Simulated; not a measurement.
**MgO (Fm-3m): N_O, q = 0**

Wanted: the geometry of N_O at charge 0 in MgO (Fm-3m), and the states that it brings. We take a cell of 54 host atoms with 1 O taken out and 1 N put in.

Main program and level: unnamed code; plane-wave PAW DFT, r2SCAN; relaxation and single points of a defect supercell.

**1. The structure**

The cell holds 54 atoms: 27 Mg, 26 O and 1 N. Its edges and angles: a = 8.925 Å, b = 8.925 Å, c = 8.925 Å, α = 60.0°, β = 60.0°, γ = 60.0°. It derives from MgO (space group Fm-3m). Nearest the centre at fractional (0.500, 0.500, 0.500): N28 at 0.00 Å, Mg51 at 2.10 Å, Mg47 at 2.10 Å, Mg35 at 2.10 Å, Mg45 at 2.10 Å, Mg29 at 2.10 Å, Mg33 at 2.10 Å, O30 at 2.98 Å.

Coordinates:

```xyz
54
Lattice="0.0000 6.3112 6.3112 6.3112 0.0000 6.3112 6.3112 6.3112 0.0000" Properties=species:S:1:pos:R:3 pbc="T T T"
Mg    0.0000    0.0000    0.0000
O     2.1037    2.1037    2.1037
Mg    2.1037    2.1037    0.0000
O     4.2075    4.2075    2.1037
Mg    4.2075    4.2075    0.0000
O     6.3112    6.3112    2.1037
Mg    2.1037    0.0000    2.1037
O     4.2075    2.1037    4.2075
Mg    4.2075    2.1037    2.1037
O     6.3112    4.2075    4.2075
Mg    6.3112    4.2075    2.1037
O     8.4150    6.3112    4.2075
Mg    4.2075    0.0000    4.2075
O     6.3112    2.1037    6.3112
Mg    6.3112    2.1037    4.2075
O     8.4150    4.2075    6.3112
Mg    8.4150    4.2075    4.2075
O    10.5187    6.3112    6.3112
Mg    0.0000    2.1037    2.1037
O     2.1037    4.2075    4.2075
Mg    2.1037    4.2075    2.1037
O     4.2075    6.3112    4.2075
Mg    4.2075    6.3112    2.1037
O     6.3112    8.4150    4.2075
Mg    2.1037    2.1037    4.2075
O     4.2075    4.2075    6.3112
Mg    4.2075    4.2075    4.2075
N     6.3112    6.3112    6.3112
Mg    6.3112    6.3112    4.2075
O     8.4150    8.4150    6.3112
Mg    4.2075    2.1037    6.3112
O     6.3112    4.2075    8.4150
Mg    6.3112    4.2075    6.3112
O     8.4150    6.3112    8.4150
Mg    8.4150    6.3112    6.3112
O    10.5187    8.4150    8.4150
Mg    0.0000    4.2075    4.2075
O     2.1037    6.3112    6.3112
Mg    2.1037    6.3112    4.2075
O     4.2075    8.4150    6.3112
Mg    4.2075    8.4150    4.2075
O     6.3112   10.5187    6.3112
Mg    2.1037    4.2075    6.3112
O     4.2075    6.3112    8.4150
Mg    4.2075    6.3112    6.3112
O     6.3112    8.4150    8.4150
Mg    6.3112    8.4150    6.3112
O     8.4150   10.5187    8.4150
Mg    4.2075    4.2075    8.4150
O     6.3112    6.3112   10.5187
Mg    6.3112    6.3112    8.4150
O     8.4150    8.4150   10.5187
Mg    8.4150    8.4150    8.4150
O    10.5187   10.5187   10.5187
```

The host's dielectric constants go in as inputs: 3.24 for the electrons alone, 10.37 with the ions, from a response run on this crystal (DFPT, PBEsol) at that run's own cell.

The cell's shortest repeat is 8.9 Å.

The run is spin-polarised, with the moment locked to 1 μB.

**2. Geometry, r2SCAN**

Each atom starts 0.05 Å or so off its site in a random direction: a symmetric start keeps its symmetry, and would miss off-centre moves and Jahn–Teller distortions. Forces are taken at one point at (¼, ¼, ¼). The electron count is odd, so at least one spin is unpaired; this run locks the moment at 1 μB.

The input, q0_M1.relax/input.yaml:

```yaml
crystal:
  lattice:
    - [0.0, 2.10374764, 2.10374764]
    - [2.10374764, 0.0, 2.10374764]
    - [2.10374764, 2.10374764, 0.0]
  atoms:
    - { symbol: Mg, position: [0.0, 0.0, 0.0] }
    - { symbol: O, position: [0.5, 0.5, 0.5] }
  supercell: [3, 3, 3]
  defects: [{ substitution: { at: 27, symbol: "N" } }]
basis:
  ecutwfc: 500
  xc_grid: 2
hamiltonian:
  xc: r2scan
  pseudopotentials: { kind: paw, paw: { folder: soft_1 } }
kpoints:
  mp_grid: { grid: [1, 1, 1], shift: [0.25, 0.25, 0.25] }
magnetization:
  spin_polarized: true
  initial_magnetization: 1
  spin_locking: { lock_magnetization: hard }
scf:
  occupations: { method: fixed }
  max_iter: 100
output:
  forces: true
  charged_corrections: { epsilon: 3.24, static_epsilon: 10.37 }
relax:
  f_tol: 0.02
  max_steps: 80
  random_displacement: { amplitude: 0.05, seed: 7895 }
checkpoint:
  write: "../q0_M1.relax.run"
  compress: false
  write_wavefunctions: true
  write_every: 100000
```

Command:

```console
> dft run input.yaml --threads 4 --pin off --max-ram 7536MiB --backend cpu --events-out ev --progress --plain --runs-dir out
```

Numbers of over 12 decimals in the logs are rounded to 6 here.

Output:

```text
[... repeated set-up lines and file paths are left out, and long positions are rounded to six places ...]
Warning: This run holds its total moment fixed (magnetization.spin_locking.lock_magnetization: hard) and mixes its density by anderson or broyden (scf.mixing.algorithm, typed or taken by auto). [...]
Engine: dft, x86_64-unknown-linux-gnu
Pseudopotentials: kind: paw
Pseudopotential: Mg, paw, valence charge 10, recommended cutoff 500 eV (meta_gga), soft_1/Mg.paw
Pseudopotential: O, paw, valence charge 6, recommended cutoff 500 eV (meta_gga), soft_1/O.paw
Pseudopotential: N, paw, valence charge 5, recommended cutoff 500 eV (meta_gga), soft_1/N.paw
Functional definition: r2SCAN
  parameter k0 = 0.174
  parameter k1 = 0.065
  parameter a1 = 4.9479
  exchange = r2scan_x(k0 = k0, k1 = k1, a1 = a1)
  correlation = r2scan_c
Crystal: 54 atoms, lattice volume = 502.776 Å³
Basis set: ecut = 500 eV, 12675 PW (Γ), exchange–correlation on 144×144×144 points (8 copies of the dense FFT grid, shifted against one another)
Bands: 270, of which v1, the nominal top of the filled ones, is band 216 counted from 1 (215 counted from 0)
Symmetry: 1 space group operations
k-points: 1
Non-local potential: Mg, projectors of the file, l = 0: 3, l = 1: 2, l = 2: 1
Non-local potential: O, projectors of the file, l = 0: 2, l = 1: 2, l = 2: 1
Non-local potential: N, projectors of the file, l = 0: 2, l = 1: 2, l = 2: 1
PAW form: soft (Blöchl's): semilocal exchange-correlation on the pseudo side does not see the compensation charge
PAW frozen core: Mg, regenerated for the run's functional (the file was generated under x = pbe(κ = 0.804, μ = 0.219515), c = pbe(β = 0.066725))
PAW frozen core: O, regenerated for the run's functional (the file was generated under x = pbe(κ = 0.804, μ = 0.219515), c = pbe(β = 0.066725))
PAW frozen core: N, regenerated for the run's functional (the file was generated under x = pbe(κ = 0.804, μ = 0.219515), c = pbe(β = 0.066725))
PAW one-centre angular grid: Mg, 302 points (default); XC on 224 Gauss nodes
PAW one-centre angular grid: O, 302 points (default); XC on 160 Gauss nodes
PAW one-centre angular grid: N, 302 points (default); XC on 160 Gauss nodes
Initial density: superposition of atomic densities (chi_scale 0.1, normalization cell, long waves kept (reshape's long-wave potential 0.14 eV rms))
Starting moments: Σ|m| = 1 μB on 54 of 54 sites
Initial wavefunctions: pseudopotential atomic-orbital guess
Functional: x = r2scan, c = r2scan; τ floored in thin density (d = 2e-4 eV/Å³)
SCF iter   1: F=—  HF=-67256.115160 eV  |F-HF|=—  |Δ(HF+E_count)|=         —  Δρ=4.45e-2 (↑4.08e-2 ↓4.45e-2)  dr2=2.85e1  dr2_τ=5.93e-1  dr2_m=8.24e-2  M=1.000 μB ∫|m|=1.039 μB  β_m=1.20  ethr=3.10e-3  ⟨swp⟩=5.0  Hψ=1538  notcnv=0  defer=104
preconditioner: auto → Resta (q_TF=auto, 2.659 Å⁻¹)  ε∞=3.0  [insulator: Δε(μ)=0.029 eV  Ē_g=17.010 eV  n_scr=168 (ndim 8)  ℏωp=24.3 eV  f_vac=0.000  ε∞_Penn≈3.0]
spin=Collinear: Resta preconditioning applied to the charge; magnetization (m = ρ↑ − ρ↓) channel mixes plain (no charge-response kernel on spin).
SCF iter   2: F=—  HF=-67259.904580 eV  |F-HF|=—  |Δ(HF+E_count)|=    3.79e0  Δρ=3.04e-2 (↑2.86e-2 ↓3.04e-2)  dr2=9.68e0  dr2_τ=1.59e-1  dr2_m=3.45e-1  M=1.000 μB ∫|m|=1.215 μB  β_m=1.20  ethr=3.10e-3  ⟨swp⟩=2.5  Hψ=884  notcnv=0  defer=99  κ⁻¹=1.0e0(r=1)
SCF iter   3: F=—  HF=-67262.729206 eV  |F-HF|=—  |Δ(HF+E_count)|=    2.82e0  Δρ=1.93e-2 (↑1.86e-2 ↓1.93e-2)  dr2=4.25e0  dr2_τ=5.09e-2  dr2_m=3.94e-2  M=1.000 μB ∫|m|=1.211 μB  β_m=1.20  ethr=2.25e-3  ⟨swp⟩=2.5  Hψ=617  notcnv=0  defer=105  κ⁻¹=1.6e-1(r=2)
SCF iter   4: F=—  HF=-67264.642800 eV  |F-HF|=—  |Δ(HF+E_count)|=    1.91e0  Δρ=9.81e-3 (↑9.81e-3 ↓9.02e-3)  dr2=1.07e0  dr2_τ=2.54e-2  dr2_m=1.58e-2  M=1.000 μB ∫|m|=1.166 μB  β_m=1.20  ethr=9.86e-4  ⟨swp⟩=2.0  Hψ=743  notcnv=0  defer=105  κ⁻¹=6.2e-2(r=3)
SCF iter   5: F=—  HF=-67265.478548 eV  |F-HF|=—  |Δ(HF+E_count)|=   8.36e-1  Δρ=3.58e-3 (↑3.38e-3 ↓3.58e-3)  dr2=1.05e-1  dr2_τ=3.24e-3  dr2_m=2.75e-3  M=1.000 μB ∫|m|=1.152 μB  β_m=1.20  ethr=2.48e-4  ⟨swp⟩=2.0  Hψ=830  notcnv=0  defer=105  κ⁻¹=8.9e-3(r=4)
SCF iter   6: F=—  HF=-67265.531098 eV  |F-HF|=—  |Δ(HF+E_count)|=   5.25e-2  Δρ=2.11e-3 (↑2.04e-3 ↓2.11e-3)  dr2=3.55e-2  dr2_τ=7.40e-4  dr2_m=1.96e-4  M=1.000 μB ∫|m|=1.147 μB  β_m=1.20  ethr=2.43e-5  ⟨swp⟩=2.5  Hψ=617  notcnv=0  defer=105  κ⁻¹=1.2e-3(r=5)
SCF iter   7: F=—  HF=-67265.547924 eV  |F-HF|=—  |Δ(HF+E_count)|=   1.68e-2  Δρ=6.74e-4 (↑6.61e-4 ↓6.74e-4)  dr2=4.35e-3  dr2_τ=1.15e-4  dr2_m=1.63e-4  M=1.000 μB ∫|m|=1.141 μB  β_m=1.20  ethr=8.23e-6  ⟨swp⟩=2.0  Hψ=884  notcnv=0  defer=105  κ⁻¹=1.9e-4(r=6)
SCF iter   8: F=—  HF=-67265.552166 eV  |F-HF|=—  |Δ(HF+E_count)|=   4.24e-3  Δρ=3.35e-4 (↑3.19e-4 ↓3.35e-4)  dr2=8.70e-4  dr2_τ=3.40e-5  dr2_m=5.93e-5  M=1.000 μB ∫|m|=1.139 μB  β_m=1.20  ethr=1.01e-6  ⟨swp⟩=3.0  Hψ=993  notcnv=0  defer=105  κ⁻¹=4.6e-5(r=7)
SCF iter   9: F=—  HF=-67265.553786 eV  |F-HF|=—  |Δ(HF+E_count)|=   1.62e-3  Δρ=1.85e-4 (↑1.51e-4 ↓1.85e-4)  dr2=2.10e-4  dr2_τ=5.38e-6  dr2_m=5.73e-6  M=1.000 μB ∫|m|=1.140 μB  β_m=1.20  ethr=2.02e-7  ⟨swp⟩=2.0  Hψ=616  notcnv=0  defer=105  κ⁻¹=3.8e-6(r=8)
SCF iter  10: F=—  HF=-67265.554124 eV  |F-HF|=—  |Δ(HF+E_count)|=   3.38e-4  Δρ=1.23e-4 (↑8.13e-5 ↓1.23e-4)  dr2=9.25e-5  dr2_τ=1.11e-6  dr2_m=4.62e-6  M=1.000 μB ∫|m|=1.141 μB  β_m=1.20  ethr=4.87e-8  ⟨swp⟩=2.0  Hψ=945  notcnv=0  defer=105  κ⁻¹=4.6e-6(r=8)
SCF iter  11: F=—  HF=-67265.554184 eV  |F-HF|=—  |Δ(HF+E_count)|=   5.94e-5  Δρ=1.03e-4 (↑6.32e-5 ↓1.03e-4)  dr2=6.96e-5  dr2_τ=2.66e-7  dr2_m=2.08e-6  M=1.000 μB ∫|m|=1.140 μB  β_m=1.20  ethr=2.15e-8  ⟨swp⟩=2.0  Hψ=613  notcnv=0  defer=105  κ⁻¹=3.5e-6(r=8)
SCF iter  12: F=—  HF=-67265.554203 eV  |F-HF|=—  |Δ(HF+E_count)|=   1.97e-5  Δρ=9.16e-5 (↑5.58e-5 ↓9.16e-5)  dr2=5.64e-5  dr2_τ=1.28e-7  dr2_m=1.57e-6  M=1.000 μB ∫|m|=1.140 μB  β_m=1.20  ethr=1.61e-8  ⟨swp⟩=2.0  Hψ=613  notcnv=0  defer=105  κ⁻¹=1.6e-6(r=8)
SCF iter  13: F=—  HF=-67265.554221 eV  |F-HF|=—  |Δ(HF+E_count)|=   1.78e-5  Δρ=6.78e-5 (↑4.39e-5 ↓6.78e-5)  dr2=3.41e-5  dr2_τ=1.04e-7  dr2_m=7.93e-7  M=1.000 μB ∫|m|=1.141 μB  β_m=1.20  ethr=1.31e-8  ⟨swp⟩=3.0  Hψ=828  notcnv=0  defer=105  κ⁻¹=1.6e-5(r=8)
SCF iter  14: F=—  HF=-67265.554223 eV  |F-HF|=—  |Δ(HF+E_count)|=   1.94e-6  Δρ=3.18e-5 (↑2.71e-5 ↓3.18e-5)  dr2=7.20e-6  dr2_τ=1.23e-7  dr2_m=1.92e-7  M=1.000 μB ∫|m|=1.141 μB  β_m=1.20  ethr=2.32e-9  ⟨swp⟩=2.5  Hψ=1940  notcnv=0  κ⁻¹=1.6e-5(r=8)
[...]
relax step   6: F+E_penalty+E_count = -67266.44924823 eV  Δ(F+E_penalty+E_count) = -2.994e-4 eV  max|allowed force component| = 1.934e-2 eV/Å  Δτ_max = 0.0019 Å  (9 SCF iters, accepted)
relax step   7: F+E_penalty+E_count = -67266.44941755 eV  Δ(F+E_penalty+E_count) = -1.693e-4 eV  max|allowed force component| = 1.365e-2 eV/Å  Δτ_max = 0.0024 Å  (10 SCF iters, accepted)
relax step   8: F+E_penalty+E_count = -67266.44969121 eV  Δ(F+E_penalty+E_count) = -2.737e-4 eV  max|allowed force component| = 1.406e-2 eV/Å  Δτ_max = 0.0052 Å  (11 SCF iters, accepted)
relax step   9: F+E_penalty+E_count = -67266.44993237 eV  Δ(F+E_penalty+E_count) = -2.412e-4 eV  max|allowed force component| = 2.574e-2 eV/Å  Δτ_max = 0.0069 Å  (12 SCF iters, accepted)
relax step  10: F+E_penalty+E_count = -67266.45018063 eV  Δ(F+E_penalty+E_count) = -2.483e-4 eV  max|allowed force component| = 1.829e-2 eV/Å  Δτ_max = 0.0028 Å  (9 SCF iters, dr2 threshold 6.63e-7 eV, accepted)
iter 1 solved again at ethr=8.65e-12 eV; its pass at ethr=3.10e-3 eV (dr2=3.73e-8 eV) is discarded
SCF iter   1: F=—  HF=-67266.450181 eV  |F-HF|=—  |Δ(HF+E_count)|=         —  Δρ=3.10e-6 (↑1.78e-6 ↓3.10e-6)  dr2=3.73e-8  dr2_τ=6.68e-10  dr2_m=7.11e-9  M=1.000 μB ∫|m|=1.149 μB  β_m=1.20  ethr=8.65e-12  ⟨swp⟩=1.0  Hψ=1312  notcnv=0  defer=91
SCF iter   2: F=—  HF=-67266.450181 eV  |F-HF|=—  |Δ(HF+E_count)|=   3.92e-8  Δρ=3.50e-6 (↑1.57e-6 ↓3.50e-6)  dr2=4.65e-8  dr2_τ=3.75e-10  dr2_m=5.63e-9  M=1.000 μB ∫|m|=1.149 μB  β_m=1.20  ethr=8.65e-12  ⟨swp⟩=2.0  Hψ=1163  notcnv=0  κ⁻¹=1.0e0(r=1)
SCF iter   3: F=—  HF=-67266.450181 eV  |F-HF|=—  |Δ(HF+E_count)|=   1.31e-9  Δρ=3.50e-6 (↑1.58e-6 ↓3.50e-6)  dr2=4.70e-8  dr2_τ=3.70e-10  dr2_m=5.55e-9  M=1.000 μB ∫|m|=1.149 μB  β_m=1.20  ethr=8.65e-12  ⟨swp⟩=2.0  Hψ=630  notcnv=0  κ⁻¹=1.5e-4(r=2)
SCF iter   4: F=—  HF=-67266.450181 eV  |F-HF|=—  |Δ(HF+E_count)|=  5.68e-10  Δρ=3.49e-6 (↑1.56e-6 ↓3.49e-6)  dr2=4.63e-8  dr2_τ=3.66e-10  dr2_m=5.55e-9  M=1.000 μB ∫|m|=1.149 μB  β_m=1.20  ethr=8.65e-12  ⟨swp⟩=2.0  Hψ=711  notcnv=0  κ⁻¹=1.3e-4(r=3)
SCF iter   5: F=-67266.450181 eV  HF=-67266.450181 eV  |F-HF|=2.27e-9  |Δ(HF+E_count)|=   7.80e-8  Δρ=1.89e-6 (↑8.22e-7 ↓1.89e-6)  dr2=1.65e-8  dr2_τ=1.34e-10  dr2_m=1.63e-9  M=1.000 μB ∫|m|=1.149 μB  ethr=8.65e-12  ⟨swp⟩=4.0  Hψ=1454  notcnv=0
SCF 11 converged in 5 iterations: F = -67266.450181 eV  dr2 = 1.65e-8
relax step  11: F+E_penalty+E_count = -67266.45018072 eV  Δ(F+E_penalty+E_count) = -8.773e-8 eV  max|allowed force component| = 1.810e-2 eV/Å  Δτ_max = 0.0000 Å  (5 SCF iters, accepted)
NSCF: frozen V_eff on 1 k-points
the band table was solved once a step of the walk had ended and its energy, with any forces and stress, was formed, with the checks that follow a solve (2246 applications of the Hamiltonian). They found nothing against the state; [...]
iter 1 solved again at ethr=3.83e-12 eV; its pass at ethr=3.10e-3 eV (dr2=1.65e-8 eV) is discarded
SCF iter   1: F=—  HF=-67266.450181 eV  |F-HF|=—  |Δ(HF+E_count)|=         —  Δρ=1.89e-6 (↑8.22e-7 ↓1.89e-6)  dr2=1.65e-8  dr2_τ=1.34e-10  dr2_m=1.63e-9  M=1.000 μB ∫|m|=1.149 μB  β_m=1.20  ethr=3.83e-12  ⟨swp⟩=1.0  Hψ=1502  notcnv=0
SCF iter   2: F=-67266.450181 eV  HF=-67266.450181 eV  |F-HF|=2.91e-10  |Δ(HF+E_count)|=   6.05e-9  Δρ=1.96e-6 (↑9.48e-7 ↓1.96e-6)  dr2=2.02e-8  dr2_τ=6.10e-11  dr2_m=1.27e-9  M=1.000 μB ∫|m|=1.149 μB  ethr=3.82e-12  ⟨swp⟩=3.0  Hψ=1125  notcnv=0
SCF 12 converged in 2 iterations: F = -67266.450181 eV  dr2 = 2.02e-8
NSCF: frozen V_eff on 1 k-points
the band table was solved once a step of the walk had ended and its energy, with any forces and stress, was formed, with the checks that follow a solve (1557 applications of the Hamiltonian). They found nothing against the state; [...]
SCF converged after 2 iterations
Stability not checked: this state was not tested for a lower state beside it, because the mixer in use, unlike msr1, does not test its closes by its own steps (another_mixer; see scf.mixing.algorithm and scf.lower_state_search)
Magnetization: 1.0000 μB (216.0000 up, 215.0000 down)
Absolute magnetization: 1.1457 μB (∫|ρ↑−ρ↓|, with the PAW one-centre terms)
Spin contamination: 0.0052 ħ² per cell (⟨S²⟩ above its minimum at these occupations)
Per-site moments (μB) at R_I (Å): [(-1.1145869140959279e-5, 0.865068), (-0.000315691, 0.864936), (-1.8128712835537623e-5, 0.858431), [... 51 left out ...]
Free energy (F): -67266.450181 eV
Harris-Foulkes:  -67266.450181 eV  (|F-HF|=2.91e-10)
Internal energy: -67266.450181 eV  (E = F + TS)
E sigma→0 (E₀):  -67266.450181 eV
Fermi energy:    8.452766 (↑ 8.172313, ↓ 8.452766) eV
--- Per-component energies (eV) ---
  E_band       = -8425.797421
  E_kinetic    = 6563.954059
  E_local      = -45652.741734  (includes V_loc(G=0)·N_el)
  E_nonlocal   = 6644.203076
  E_hartree    = 15177.005506
  E_xc         = -2652.511821
  E_vxc        = -3818.682689  (∫ρ·V_xc dr)
  E_paw        = -12633.529682  (= ΣΔE_a)
  E_vpaw       = -2759.511819  (= ΣTr[D̂ρ^β])
  E_aug_tail   = 0.007442  (compensation charges beyond the density's cutoff)
  E_vtau       = 242.963253  (kinetic-family band-sum trace: ∫τ·v_τ [+ j·A + Jᵃ·Aᵃ] dr)
  E_ewald      = -34711.269375
  E_core_change = -1.567652  (= ΣΔE_core)
  E_smearing   = -0.000000  (= −TS)
  E_closure    = -0.000000  (closes the sum)
  Σ components = -67266.450181   (vs F -67266.450181, Δ=0.00e0)
--- Forces (eV/Å), atoms counted from 1 ---
  atom   1  Mg     0.00285447    -0.00088991    -0.00147360
  atom   2  O     -0.00173193     0.00172637    -0.00171143
  [... 9 atoms left out ...]
  atom  12  O      0.00244613    -0.00302899    -0.00303120
  [... 15 atoms left out ...]
  atom  28  N      0.00320135    -0.00516529     0.00002805
  atom  29  Mg     0.01324351     0.00994129     0.00698568
  atom  30  O     -0.00360202    -0.00030525     0.00224526
  [... 1 atom left out ...]
  atom  32  O      0.00047136     0.00381421    -0.00372591
  atom  33  Mg     0.00001090    -0.00439067     0.00349146
  [... 1 atom left out ...]
  atom  35  Mg     0.00127096    -0.00065369    -0.01298252
  [... 9 atoms left out ...]
  atom  45  Mg    -0.00525096     0.00649017     0.01772835
  [... 1 atom left out ...]
  atom  47  Mg    -0.00252273     0.00822338    -0.00183051
  [... 3 atoms left out ...]
  atom  51  Mg    -0.00873099    -0.01305701    -0.01067458
  [... 3 atoms left out ...]
  max |Σ_I F_I| component: 1.87e-2 eV/Å
--- Band table (eV) ---
  k-point 0 ↑: bands = ["-67.2805", "-67.2789", "-67.2650", "-67.2633", [... 262 left out ...] "21.2412", "21.3884", "21.4370", "21.5116"]
  k-point 0 ↓: bands = ["-67.2806", "-67.2790", "-67.2651", "-67.2633", [... 262 left out ...] "21.2872", "21.3914", "21.4486", "21.5304"]
--- Relaxed structure (11 steps of the walk, 10 accepted, 0 SCFs on fresh bases) ---
  F+E_penalty+E_count = -67266.45018072 eV   max|allowed force component| = 1.810e-2 eV/Å
  atoms:
    - { symbol: Mg, position: [-0.000480, -1.2397781882386672e-6, 0.000183] }
    - { symbol: O, position: [0.166485, 0.167390, 0.165367] }
    [... 9 atoms left out ...]
    - { symbol: O, position: [0.167338, 0.500039, 0.831643] }
    [... 15 atoms left out ...]
    - { symbol: N, position: [0.499523, 0.499991, 0.500224] }
    - { symbol: Mg, position: [0.330127, 0.329979, 0.665151] }
    - { symbol: O, position: [0.499923, 0.500598, 0.833517] }
    [... 1 atom left out ...]
    - { symbol: O, position: [0.499472, 0.832929, 0.168155] }
    - { symbol: Mg, position: [0.327971, 0.667359, 0.335588] }
    [... 1 atom left out ...]
    - { symbol: Mg, position: [0.332341, 0.672249, 0.664677] }
    [... 9 atoms left out ...]
    - { symbol: Mg, position: [0.666475, 0.327845, 0.335752] }
    [... 1 atom left out ...]
    - { symbol: Mg, position: [0.670913, 0.332741, 0.664875] }
    [... 3 atoms left out ...]
    - { symbol: Mg, position: [0.668907, 0.670038, 0.335248] }
    [... 3 atoms left out ...]
```

Run time: 6.3 min. Hardware: 4 threads of Intel Xeon Platinum 8259CL at 2.50GHz (Skylake/Cascade Lake), shared host; peak memory 2.5 GiB.

Step by step:

```
step  energy less that of the first step (eV)  largest force component (eV/Å)
   1                                   0.0000                          1.0799
   2                                  -0.5867                          0.6877
   3                                  -0.8869                          0.0926
   4                                  -0.8565                          0.3054
   5                                  -0.8947                          0.0222
   6                                  -0.8950                          0.0193
   7                                  -0.8952                          0.0136
   8                                  -0.8955                          0.0141
   9                                  -0.8957                          0.0257
  10                                  -0.8959                          0.0183
  11                                  -0.8959                          0.0181
```

Relaxation step 4 was tried and not accepted.

The atoms that moved most (Å, from the sites as typed, ahead of the random displacement, the mean shift of all atoms taken out):

```
atom      dx      dy      dz  length
Mg51   0.032   0.028   0.039   0.057
Mg29  -0.032  -0.028  -0.038   0.057
Mg35   0.021  -0.017   0.032   0.042
Mg45  -0.021   0.016  -0.033   0.042
Mg33   0.017  -0.018  -0.026   0.036
Mg47  -0.017   0.017   0.026   0.036
 O34   0.020   0.001   0.023   0.030
 O22  -0.019  -0.001  -0.023   0.030
```

The largest force component ends at 0.0181 eV/Å, within the tolerance of 0.02 eV/Å. The energy fell by 0.90 eV, counted from the randomly displaced start.

Neighbours of N28 at the end:

```
atom  distance (Å)
Mg47         2.121
Mg33         2.122
Mg45         2.125
Mg35         2.125
Mg29         2.143
Mg51         2.143
 O12         2.961
 O44         2.962
 O24         2.968
 O32         2.968
 O26         2.979
 O30         2.979
 O40         3.002
 O16         3.003
 O46         3.003
 O10         3.004
```

(Continued in part 2 of 2.)

[Logs are printed without paths, hosts, clocks, repeated set-up lines and the standing remarks that a program may print on its own settings, such as how far it seeks lower states.]

[Hosts, paths, dates, database ids (printed as entryN), source tags and the programs' standing remarks are cut or masked in the printed files.]

[A defect's name tells the site on which it was built; relaxed atoms can leave that site.]

[For some hosts the program warned that the k-mesh of the response run may be too coarse for force constants and the static dielectric constant; such warnings are not shown here.]
